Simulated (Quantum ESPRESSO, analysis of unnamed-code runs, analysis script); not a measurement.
Entries from a set of simulations; values are calculated unless marked as measured.

AlN (P6_3mc):Si_Al, transition levels from a 72-atom cell (Quantum ESPRESSO). The cell holds 72 atoms: 35 Al, 36 N and 1 Si. Its edges and angles: a = 9.345 Å, b = 9.345 Å, c = 9.978 Å, α = 90.0°, β = 90.0°, γ = 120.0°. It derives from AlN (space group P6_3mc). Nearest the centre at fractional (0.444, 0.556, 0.500): Si34 at 0.01 Å, N35 at 1.78 Å, N11 at 1.78 Å, N43 at 1.79 Å, N40 at 1.80 Å, Al9 at 3.08 Å, Al13 at 3.08 Å, Al41 at 3.08 Å. The calculation used Quantum ESPRESSO plane-wave DFT, PBEsol, GBRV 1.5 PBEsol potentials; relaxation of all atoms of a defect supercell (and 2 further levels or steps) in Quantum ESPRESSO 7.5 and analysis script, with k points one point (1/4, 1/4, 1/4), cutoff 544.228 eV, 149 bands, valence Si: 4.0, N: 5.0, Al: 3.0 e, potential kinds Si: us, N: us, Al: us, pp set GBRV 1.5 PBEsol, ecut scale 0.9, cell from relaxed with Quantum ESPRESSO at this level in an earlier run in one of its runs. The gap of the host is 4.08 eV. The formation energy at charge plus 1, Fermi level at the valence top, the exchanged atoms from their elements is -1.47 eV. It took 2 runs, 5.7 min in all on 4 MPI ranks of Arm Neoverse V1, shared host (the runs of this entry). With Quantum ESPRESSO, Si_Al has no stable level inside the gap between charges 0 and +1 (the lowest state changes at (+1/0) 4.69 eV), in a gap of 4.08 eV. The largest correction, 0.287 eV at charge +1, is 0.261 eV from the point charge and 0.026 eV from the shift. The program's warnings: the system is metallic, specify occupations. Of the steps between neighbouring charges, (+1/0) (4.69 eV) lies outside the gap. Where such a step puts a carrier into a host band, it costs more at these k-points than at the band edge (no band-filling term is applied), and its value means little; where the carrier stays bound, the too small gap or a large relaxation puts the step outside. Limits: one k-point off the zone centre stands for the whole zone; PBEsol makes the gap too small and tends to spread out bound carriers.

[Hosts, paths, dates, database ids (printed as entryN), source tags and the programs' standing remarks are cut or masked in the printed files.]
